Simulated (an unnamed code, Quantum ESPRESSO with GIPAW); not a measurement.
# Working through the 1H shielding tensor of HBr

A GIPAW calculation (PBEsol, plane-wave PAW, Quantum ESPRESSO with GIPAW in a patched development version; no macroscopic shape term) gives this shielding tensor, in ppm and Cartesian axes, for one H site of HBr (atom 5; bound to Br; site symmetry 1):

```
     16.215      -14.218        0.036
    -13.466       26.451       -0.068
      0.040       -0.070        7.332
```

The cell is the P2_12_12_1 form of a database entry, atoms relaxed, static and at 0 K.

**Task.** Find the isotropic shielding, the principal values, span and skew, and the reduced anisotropy and asymmetry.

1. The isotropic value is a third of the trace: (16.215 + 26.451 + 7.332) / 3 = 16.67 ppm.

2. Line positions depend to first order on the symmetric part alone, (σ + σᵀ)/2. The antisymmetric part, at most 0.38 ppm here, drops out. Less the isotropic value, the symmetric part is

```
     -0.451      -13.842        0.038
    -13.842        9.785       -0.069
      0.038       -0.069       -9.334
```

3. For this traceless matrix D, let p = tr(D²)/6 = 94.38 and q = det(D)/2 = 914.8. With φ = arccos(q / p^(3/2)) / 3 = 1.29°, the eigenvalues are 2√p cos(φ + 120°·m): 19.43, -9.33 and -10.09. So σ11 = 6.58, σ22 = 7.33 and σ33 = 36.09 ppm.

4. Span Ω = σ33 − σ11 = 29.52 ppm. Skew κ = 3(σ_iso − σ22)/Ω = 0.95.

5. In the Haeberlen order, zz is the value farthest from σ_iso (36.09), yy the nearest (7.33). The reduced anisotropy is σ_zz − σ_iso = 19.43 ppm and η = (σ_yy − σ_xx)/(σ_zz − σ_iso) = 0.04.

6. From the shielding alone, a static powder pattern of a rigid site is 29.52 ppm wide, with its peak 28.76 ppm from the most shielded edge; dipolar couplings among these abundant spins would blur it.

Wall times in the study that this comes from, which may hold more runs than are used here (PBEsol, HBr, 8 atoms, k-mesh 3×3×3, cutoff 65 Ry), all on 4 MPI ranks of Intel Xeon 6975P-C (Granite Rapids), shared host:

| program | run | wall time |
| --- | --- | --- |
| Quantum ESPRESSO's pw.x | SCF | 29 s |
| Quantum ESPRESSO's gipaw.x | NMR shieldings | 6.9 min |

Each time is that of one step. Some steps read the files of earlier runs, which need not all be listed here.

[Banner, clock, file and message-heading lines were taken out of the pw.x and gipaw.x logs.]

[Logs are printed without paths, hosts, clocks, repeated set-up lines and the standing remarks that a program may print on its own settings, such as how far it seeks lower states.]

[Hosts, paths, dates, database ids (printed as entryN), source tags and the programs' standing remarks are cut or masked in the printed files.]

[This study's Quantum ESPRESSO runs used a patched development version (8.0dev).]
